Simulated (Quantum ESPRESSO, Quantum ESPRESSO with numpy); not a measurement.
**AlP: polar coupling, polarons and model mobilities**

Aim: how strongly do carriers in AlP couple to the lattice, and what mobility can be expected? The cell was relaxed beforehand at this level; its volume lies 2.5 % under that of the starting entry.

Main program and level: Quantum ESPRESSO 7.5; DFT LDA, scalar-relativistic, plane waves, PseudoDojo norm-conserving pseudopotentials.

## (1) Starting point

The structure is hexagonal, space group P6_3mc (No. 186). Conventional cell: a = 3.830 Å, b = 3.830 Å, c = 6.290 Å, α = 90.00°, β = 90.00°, γ = 120.00°. Nearest to Al lie 4 P at 2.35 to 2.36 Å. P has 4 Al at 2.35 to 2.36 Å nearest. Farther neighbours are not listed.

## (2) Ground state

The self-consistent density of the unstrained cell, on which its band runs build.

Contents of scf.in:

```
&control
   calculation = 'scf'
   prefix = 'x'
   outdir = './tmp'
   pseudo_dir = './pseudo'
   tprnfor = .true.
   tstress = .true.
/
&system
   ibrav = 0
   nat = 4
   ntyp = 2
   ecutwfc = 48.0
   occupations = 'fixed'
   nbnd = 10
/
&electrons
   conv_thr = 1.0d-12
   mixing_beta = 0.7
   electron_maxstep = 100
/
ATOMIC_SPECIES
 Al     26.9815  Al.upf
 P      30.9738  P.upf
CELL_PARAMETERS angstrom
     3.829680231    0.000000000    0.000000000
    -1.914840115    3.316600368    0.000000000
     0.000000000    0.000000000    6.289820807
ATOMIC_POSITIONS crystal
 Al     0.333333333   0.666666667   0.000130265
 Al     0.666666667   0.333333333   0.500130265
 P      0.333333333   0.666666667   0.374869735
 P      0.666666667   0.333333333   0.874869735
K_POINTS automatic
 9 9 4 0 0 0
```

The run is started by

```bash
> OMP_NUM_THREADS=1 mpirun -n 4 pw.x -nk 4 -in scf.in > scf.out
```

Log:

```text
Program PWSCF v.7.5

     This program is part of the open-source Quantum ESPRESSO suite
     for quantum simulation of materials; please cite
         "P. Giannozzi et al., J. Phys.:Condens. Matter 21 395502 (2009);
         "P. Giannozzi et al., J. Phys.:Condens. Matter 29 465901 (2017);
         "P. Giannozzi et al., J. Chem. Phys. 152 154105 (2020);
     in publications or presentations arising from this work. More details at

     Message from routine setup:
[...]
Total force =     0.000017     Total SCF correction =     0.000000

     Computing stress (Cartesian axis) and pressure

          total   stress  (Ry/bohr**3)                   (kbar)     P=       -0.01
  -0.00000038   0.00000000   0.00000000           -0.06        0.00        0.00
   0.00000000  -0.00000038   0.00000000            0.00       -0.06        0.00
   0.00000000   0.00000000   0.00000045            0.00        0.00        0.07

     Writing all to output data dir ./tmp/x.save/ :
     XML data file, charge density, pseudopotentials, collected wavefunctions

   JOB DONE.
[key lines of the parts left out:]
!    total energy              =     -37.44801784 Ry
convergence has been achieved in  17 iterations
```

Wall time 8.2 s (4 MPI ranks of Arm Neoverse V1, shared host); peak memory 0.08 GiB.

This step gave:

| Item | Value |
| --- | --- |
| free energy | -509.5062 eV |
| energy per atom | -127.3766 eV |
| volume per atom | 19.97 Å³ |
| pressure | -0.001667 GPa |
| gap on the ground-state mesh | 1.830 eV |

At this level the gap is 1.83 eV on the k-mesh of the self-consistent run, which can miss the band edges.

## (3) Curvature at the band edges

The curvature is taken from levels at small steps around each extremum, in 13 directions and at two step lengths.

Contents of bands.in:

```
&control
  verbosity = 'high'
   calculation = 'bands'
   prefix = 'x'
   outdir = './tmp'
   pseudo_dir = './pseudo'
/
&system
  nbnd = 18
   ibrav = 0
   nat = 4
   ntyp = 2
   ecutwfc = 48.0
   occupations = 'fixed'
/
&electrons
  diago_full_acc = .true.
  diago_thr_init = 1.0d-9
   conv_thr = 1.0d-12
   mixing_beta = 0.7
   electron_maxstep = 100
/
ATOMIC_SPECIES
 Al     26.9815  Al.upf
 P      30.9738  P.upf
CELL_PARAMETERS angstrom
     3.829680231    0.000000000    0.000000000
    -1.914840115    3.316600368    0.000000000
     0.000000000    0.000000000    6.289820807
ATOMIC_POSITIONS crystal
 Al     0.333333333   0.666666667   0.000130265
 Al     0.666666667   0.333333333   0.500130265
 P      0.333333333   0.666666667   0.374869735
 P      0.666666667   0.333333333   0.874869735
K_POINTS crystal
 212
   0.000000000 -0.500000000  0.000000000 1
   0.024380502 -0.512190251  0.000000000 1
   0.000000000 -0.478885866  0.000000000 1
   0.000000000 -0.500000000  0.040042243 1
   0.017239618 -0.493689862  0.000000000 1
   0.017239618 -0.523549756  0.000000000 1
   0.017239618 -0.508619809  0.028314141 1
   0.017239618 -0.508619809 -0.028314141 1
      [... 204 more points cut here ...]
```

The run is started by

```bash
> OMP_NUM_THREADS=1 mpirun -n 4 pw.x -nk 4 -in bands.in > bands.out
```

Log:

```text
[banner, memory and clock lines left out]
Program PWSCF v.7.5

     Atomic positions and unit cell read from directory:
     ./tmp/x.save/

     Message from routine setup:
     using ibrav=0 with symmetry is DISCOURAGED, use correct ibrav instead

     G-vector sticks info

     bravais-lattice index     =            0
     lattice parameter (alat)  =       7.2370  a.u.
     unit-cell volume          =     539.1263 (a.u.)^3
     number of atoms/cell      =            4
     number of atomic types    =            2
     number of electrons       =        16.00
[...]
-4.9273  -4.2011  -0.3917   0.5183   1.4878   2.8414   2.9810   4.2164
[...]
15.8589  16.2651

          k = 0.0000-0.5530 0.0000 (  3034 PWs)   bands (ev):

[...]
15.8404  16.2588

          k = 0.0000-0.5774 0.0244 (  3032 PWs)   bands (ev):

[...]
15.8759  16.3649

     [... levels at further points cut ...]
          k = 0.0106-0.0106-0.0106 (  3009 PWs)   bands (ev):

    -6.6146  -4.8793  -0.6564   4.1541   4.1658   4.9865   5.1087   5.1195
     7.4834   8.3973   9.2943   9.3031   9.7973  10.8817  10.8908  12.2534
    12.2651  14.1509

     XML data file, pseudopotentials, collected wavefunctions
```

Elapsed: 37 s, on 4 MPI ranks; peak memory 0.08 GiB; 2.5 min of CPU time.

Numbers from this step:

| Quantity | Value |
| --- | --- |
| gap | 1.789 eV |
| least direct gap at the extrema | 2.347 eV |

Principal masses from central differences at 0.008 and 0.03 1/Å; none where several bands meet, where no mass tensor could be fitted or where the gap at the point is too small for a parabola; 0.04 and 0.08 1/Å away from Γ, extrapolated to zero step, since the plane-wave count jumps with k; further search points (duplicates, points on the flank of a listed extremum, points without a mass tensor) are left out. Band extrema:

| band | point | k1 | k2 | k3 | valleys in the zone | degeneracy | E - E_VBM (eV) | direct gap there (eV) | m1 (m_e) | m2 (m_e) | m3 (m_e) | DOS mass of one valley (m_e) | conductivity mass (m_e) | non-parabolicity (1/eV) |
| --- | --- | --- | --- | --- | --- | --- | --- | --- | --- | --- | --- | --- | --- | --- |
| conduction | M | 0 | 0.5 | 0 | 3 | 1 | 1.789 | 2.665 | 0.131 | 1.02 | 1.02 | 0.515 | 0.314 | - |
| conduction | K | 0.3333 | 0.3333 | 0 | 2 | 1 | 2.035 | 4.569 | 0.276 | 0.468 | 0.468 | 0.392 | 0.38 | - |
| valence | Γ | 0 | 0 | 0 | 1 | 2 | 0 | 2.347 | - | - | - | - | - | - |

The refined gap is 1.789 eV, 41 meV under the value on the ground-state mesh, which misses an extremum.

## (4) Deformation potentials

Levels of different cells share no zero. Differences between bands need none; single edges are taken against the potential at the nuclei.

This step: DFT LDA, scalar-relativistic, plane waves, PseudoDojo norm-conserving pseudopotentials (Quantum ESPRESSO with numpy post-processing).

Numbers from this step:

| Item | Value |
| --- | --- |
| modulus for uniform scaling (Voigt) | 89.8 GPa |
| conduction volume potential | 2.36 eV, from the electrostatic potential at the nuclei |
| valence volume potential | 1.413 eV, from the electrostatic potential at the nuclei |
| longitudinal constants | 158.4, 158.4, 178.6 GPa, along x, y and z of the run's Cartesian frame, ions relaxed |
| effective acoustic potentials | 6.35, 3.59 eV, electrons and holes, as the scattering model takes them: the volume part, with a shear part where a uniaxial potential or b and d were obtained; below cubic symmetry the r.m.s. over the strain directions that were run, each counted once |
| bulk modulus | 89.8 GPa |
| volume deformation potential of the gap | 0.947 eV, dE_gap/dlnV |
| pressure coefficient of the gap | -10.4 meV/GPa |

Central differences at +-0.01; hydro per unit volume strain; mean over a degenerate set; potential at the nuclei: smooth potential under a Gaussian of 0.2 Å, mean over atoms; neither reference gives absolute potentials. Deformation, by row:

| strain | band | point | kx (Å⁻¹) | ky (Å⁻¹) | kz (Å⁻¹) | dE/d(strain), from the electrostatic potential at the nuclei (eV) | the same from the deepest semicore band (eV) | lowest branch less the mean (eV) | highest branch less the mean (eV) |
| --- | --- | --- | --- | --- | --- | --- | --- | --- | --- |
| hydro | conduction | M | -0.82 | 0.474 | 0 | 2.36 | - | - | - |
| hydro | conduction | (0,-0.5,0.37) | -0.82 | 0.474 | -0.37 | 1.162 | - | - | - |
| hydro | conduction | K | 0.547 | -0.947 | 0 | 4.032 | - | - | - |
| hydro | valence | Γ | 0 | 0 | 0 | 1.413 | - | 0 | 0 |
| xx | conduction | M | -0.82 | 0.474 | 0 | 3.571 | - | - | - |
| xx | conduction | M | 0 | -0.947 | 0 | -7.498 | - | - | - |
| xx | conduction | (0,-0.5,0.37) | -0.82 | 0.474 | -0.37 | 3.873 | - | - | - |
| xx | conduction | (0,-0.5,0.37) | 0 | -0.947 | -0.37 | 0.301 | - | - | - |
| xx | conduction | K | 0.547 | -0.947 | 0 | 5.545 | - | - | - |
| xx | valence | Γ | 0 | 0 | 0 | 0.142 | - | -3.214 | 3.214 |
| zz | conduction | M | -0.82 | 0.474 | 0 | 7.302 | - | - | - |
| zz | conduction | (0,-0.5,0.37) | -0.82 | 0.474 | -0.37 | -1.861 | - | - | - |
| zz | conduction | K | 0.547 | -0.947 | 0 | 1.044 | - | - | - |
| zz | valence | Γ | 0 | 0 | 0 | 3.925 | - | 0 | 0 |

One per cent more volume, by uniform scaling, moves the gap of 1.79 eV by +9 meV.

## (5) Zone-centre phonons and dielectric response

Polar scattering is set by the two dielectric constants and the longitudinal optical modes, which linear response at the zone centre gives.

This step: DFT LDA, scalar-relativistic, plane waves, PseudoDojo norm-conserving pseudopotentials (Quantum ESPRESSO 7.5).

Contents of ph.in:

```
phonons
&inputph
   prefix = 'x'
   outdir = './tmp'
   fildyn = 'g.dyn'
   tr2_ph = 1.0d-16
   epsil = .true.
/
0.000000000 0.000000000 0.000000000
```

scf.in is that of step 2.

The run is started by

```bash
> OMP_NUM_THREADS=1 mpirun -n 4 ph.x -nk 4 -in ph.in > ph.out
```

Log:

```text
[banner, memory and clock lines left out]
Program PHONON v.7.5

     ./tmp/x.save/

     IMPORTANT: XC functional enforced from input :
     Exchange-correlation= PW
                           (   1   4   0   0   0   0   0)
     Any further DFT definition will be discarded
     Please, verify this is what you really want

     G-vector sticks info

     Reading collected, re-writing distributed wavefunctions in ./tmp/

     Number and degeneracy of irreps per q-point
       N         xq(1)         xq(2)         xq(3)   N irreps
[...]
**************************************************************************

     Mode symmetry, C_6v (6mm)  point group:

     freq (   1-   1) =         -0.5  [cm-1]   --> A_1             I+R
     freq (   2-   3) =          0.9  [cm-1]   --> E_1             I+R
     freq (   4-   5) =        100.2  [cm-1]   --> E_2             R
     freq (   6-   6) =        335.8  [cm-1]   --> B_1
     freq (   7-   7) =        399.5  [cm-1]   --> B_1
     freq (   8-   9) =        425.6  [cm-1]   --> E_2             R
     freq (  10-  10) =        434.0  [cm-1]   --> A_1             I+R
     freq (  11-  12) =        439.7  [cm-1]   --> E_1             I+R
```

Wall time 1.8 min (4 MPI ranks); peak memory 0.19 GiB; 7.1 min of CPU time.

ε∞:

```
8.39 0.00 0.00
0.00 8.39 0.00
0.00 0.00 8.55
```

Born charge (rows field, columns displacement), before the sum rule (e), principal values of the symmetric part by kind of site:

| atom | atoms with these values | low | middle | high | mean |
| --- | --- | --- | --- | --- | --- |
| Al1 | 2 | 2.14 | 2.14 | 2.32 | 2.20 |
| P3 | 2 | -2.30 | -2.16 | -2.16 | -2.21 |

In full for Al1:

```
2.14 0.00 0.00
0.00 2.14 0.00
0.00 0.00 2.32
```

Normalised displacements of the dynamical-matrix file; no sum rule. The modes at Γ (shares of kinetic energy by element, %):

| mode | frequency (cm⁻¹) | symmetry | Al % | P % |
| --- | --- | --- | --- | --- |
| 1 | -0.5 | A_1 I+R | 47 | 53 |
| 2 | 0.9 | E_1 I+R | 47 | 53 |
| 3 | 0.9 | E_1 I+R | 47 | 53 |
| 4 | 100.2 | E_2 R | 47 | 53 |
| 5 | 100.2 | E_2 R | 47 | 53 |
| 6 | 335.8 | B_1 | 32 | 68 |
| 7 | 399.5 | B_1 | 68 | 32 |
| 8 | 425.6 | E_2 R | 53 | 47 |
| 9 | 425.6 | E_2 R | 53 | 47 |
| 10 | 434.0 | A_1 I+R | 53 | 47 |
| 11 | 439.7 | E_1 I+R | 53 | 47 |
| 12 | 439.7 | E_1 I+R | 53 | 47 |

Displacements in mode 5 (100.2 cm⁻¹), the largest set to 1:
```
Al1 -0.47  1.00  0.00
Al2  0.47 -1.00  0.00
P3   0.46 -0.99  0.00
P4  -0.46  0.99  0.00
```

Displacements in mode 12 (439.7 cm⁻¹), the largest set to 1:
```
Al1 -0.47  1.00  0.00
Al2 -0.47  1.00  0.00
P3   0.41 -0.87  0.00
P4   0.41 -0.87  0.00
```

The principal values of the ε∞ are 8.39, 8.39 and 8.55. Mean Born charge (rows field, columns displacement), before the sum rule: Al1 2.20, P3 -2.21 e.

## (6) dynmat.x

The dynamical matrix is diagonalised with the sum rule, and the modes' dipoles give the ionic part of the static constant.

Contents of dynmat.in:

```
&input
   fildyn = 'g.dyn'
   asr = 'simple'
   fileig = 'dynmat.eig'
   lperm = .true.
/
```

The run is started by

```bash
> dynmat.x -in dynmat.in > dynmat.out
```

Log:

```text
[banner, memory and clock lines left out]
Program DYNMAT v.7.5

     Reading Dynamical Matrix from file g.dyn
     ...Force constants read
     ...epsilon and Z* read
     A direction for q was not specified:TO-LO splitting will be absent

     Polarizability (A^3 units)
     multiply by 0.287257 for Clausius-Mossotti correction
        46.975204   -0.000000    0.000000
        -0.000000   46.975204   -0.000000
         0.000000    0.000000   48.016963

     IR activities are in (D/A)^2/amu units

# mode   [cm-1]    [THz]      IR
    1     -0.00   -0.0000    0.0000
[...]
freq (    8) =      12.759560 [THz] =     425.613108 [cm-1]
[...]
freq (    9) =      12.759560 [THz] =     425.613108 [cm-1]
[...]
freq (   10) =      13.009599 [THz] =     433.953516 [cm-1]
[...]
freq (   11) =      13.182761 [THz] =     439.729572 [cm-1]
[...]
freq (   12) =      13.182761 [THz] =     439.729572 [cm-1]
[...]
(  0.296901   0.000000    -0.357169   0.000000    -0.000000   0.000000   )
 (  0.296901   0.000000    -0.357169   0.000000    -0.000000   0.000000   )
 **************************************************************************
```

It took 0.47 s on 1 thread; peak memory 0.19 GiB.

Unit eigenvectors of the mass-weighted matrix after the sum rule; no LO-TO term. The modes at Γ (shares of kinetic energy by element, %):

| mode | frequency (cm⁻¹) | symmetry | Al % | P % |
| --- | --- | --- | --- | --- |
| 1 | 0.0 | A_1 I+R | 47 | 53 |
| 2 | 0.0 | E_1 I+R | 47 | 53 |
| 3 | 0.0 | E_1 I+R | 47 | 53 |
| 4 | 100.2 | E_2 R | 47 | 53 |
| 5 | 100.2 | E_2 R | 47 | 53 |
| 6 | 335.8 | B_1 | 32 | 68 |
| 7 | 399.6 | B_1 | 68 | 32 |
| 8 | 425.6 | E_2 R | 53 | 47 |
| 9 | 425.6 | E_2 R | 53 | 47 |
| 10 | 434.0 | A_1 I+R | 53 | 47 |
| 11 | 439.7 | E_1 I+R | 53 | 47 |
| 12 | 439.7 | E_1 I+R | 53 | 47 |

Each mode apart, no LO-TO term. Infrared lines, with heights relative to the strongest:

| position (cm⁻¹) | lines merged | label | IR intensity, relative |
| --- | --- | --- | --- |
| 100 | 2 | E_2 R | 0.0 |
| 336 | 1 | B_1 | 0.0 |
| 400 | 1 | B_1 | 0.0 |
| 426 | 2 | E_2 R | 0.0 |
| 434 | 1 | A_1 I+R | 58 |
| 440 | 2 | E_1 I+R | 100 |

ε₀ (ions relaxed, fixed cell):

```
10.43  0.00  0.00
 0.00 10.43  0.00
 0.00  0.00 10.97
```

The highest mode in this list at Γ, 439.7 cm⁻¹, has its largest share on Al (53 % of the kinetic energy). The strongest infrared line lies at 440 cm⁻¹ (E_1 I+R), followed by 434 (A_1 I+R).

## (7) Zone-centre modes with the field of longitudinal waves

Contents of dynmat.in:

```
&input
   fildyn = 'g.dyn'
   asr = 'simple'
   fileig = 'dynmat.eig'
   q(1) = 1.0
   q(2) = 0.0
   q(3) = 0.0
/
```

The run is started by

```bash
> dynmat.x -in dynmat.in > dynmat.out
```

Log:

```text
[banner, memory and clock lines left out]
Program DYNMAT v.7.5

     Reading Dynamical Matrix from file g.dyn
     ...Force constants read
     ...epsilon and Z* read

     Polarizability (A^3 units)
     multiply by 0.287257 for Clausius-Mossotti correction
        46.975204   -0.000000    0.000000
        -0.000000   46.975204   -0.000000
         0.000000    0.000000   48.016963

     IR activities are in (D/A)^2/amu units

# mode   [cm-1]    [THz]      IR
    1      0.00    0.0000    0.0000
    2      0.00    0.0000    0.0000
    3      0.00    0.0000    0.0000
[...]
freq (    8) =      12.759560 [THz] =     425.613108 [cm-1]
[...]
freq (    9) =      12.759560 [THz] =     425.613108 [cm-1]
[...]
freq (   10) =      13.009599 [THz] =     433.953516 [cm-1]
[...]
freq (   11) =      13.182761 [THz] =     439.729572 [cm-1]
[...]
freq (   12) =      14.702631 [THz] =     490.426993 [cm-1]
[...]
( -0.464456   0.000000     0.000000   0.000000    -0.000000   0.000000   )
 ( -0.464456   0.000000     0.000000   0.000000    -0.000000   0.000000   )
 **************************************************************************
```

Run time: 0.47 s. Hardware: 1 thread; peak memory 0.19 GiB.

## (8) Zone-centre modes with the field of longitudinal waves

Contents of dynmat.in:

```
&input
   fildyn = 'g.dyn'
   asr = 'simple'
   fileig = 'dynmat.eig'
   q(1) = 0.0
   q(2) = 0.0
   q(3) = 1.0
/
```

The run is started by

```bash
> dynmat.x -in dynmat.in > dynmat.out
```

Log:

```text
[banner, memory and clock lines left out]
Program DYNMAT v.7.5

     Reading Dynamical Matrix from file g.dyn
     ...Force constants read
     ...epsilon and Z* read

     Polarizability (A^3 units)
     multiply by 0.287257 for Clausius-Mossotti correction
        46.975204   -0.000000    0.000000
        -0.000000   46.975204   -0.000000
         0.000000    0.000000   48.016963

     IR activities are in (D/A)^2/amu units

# mode   [cm-1]    [THz]      IR
    1     -0.00   -0.0000    0.0000
    2     -0.00   -0.0000    0.0000
    3      0.00    0.0000    0.0000
[...]
freq (    8) =      12.759560 [THz] =     425.613108 [cm-1]
[...]
freq (    9) =      12.759560 [THz] =     425.613108 [cm-1]
[...]
freq (   10) =      13.182761 [THz] =     439.729572 [cm-1]
[...]
freq (   11) =      13.182761 [THz] =     439.729572 [cm-1]
[...]
freq (   12) =      14.733737 [THz] =     491.464558 [cm-1]
[...]
( -0.000000   0.000000     0.000000   0.000000     0.464456   0.000000   )
 ( -0.000000   0.000000     0.000000   0.000000     0.464456   0.000000   )
 **************************************************************************
```

Wall time 0.47 s (1 thread); peak memory 0.19 GiB.

(Part 1 of 2 ends here.)

[Launcher and loader lines and one remark on files are left out of these logs.]

[Logs are printed without paths, hosts, clocks, repeated set-up lines and the standing remarks that a program may print on its own settings, such as how far it seeks lower states.]

[Hosts, paths, dates, database ids (printed as entryN), source tags and the programs' standing remarks are cut or masked in the printed files.]
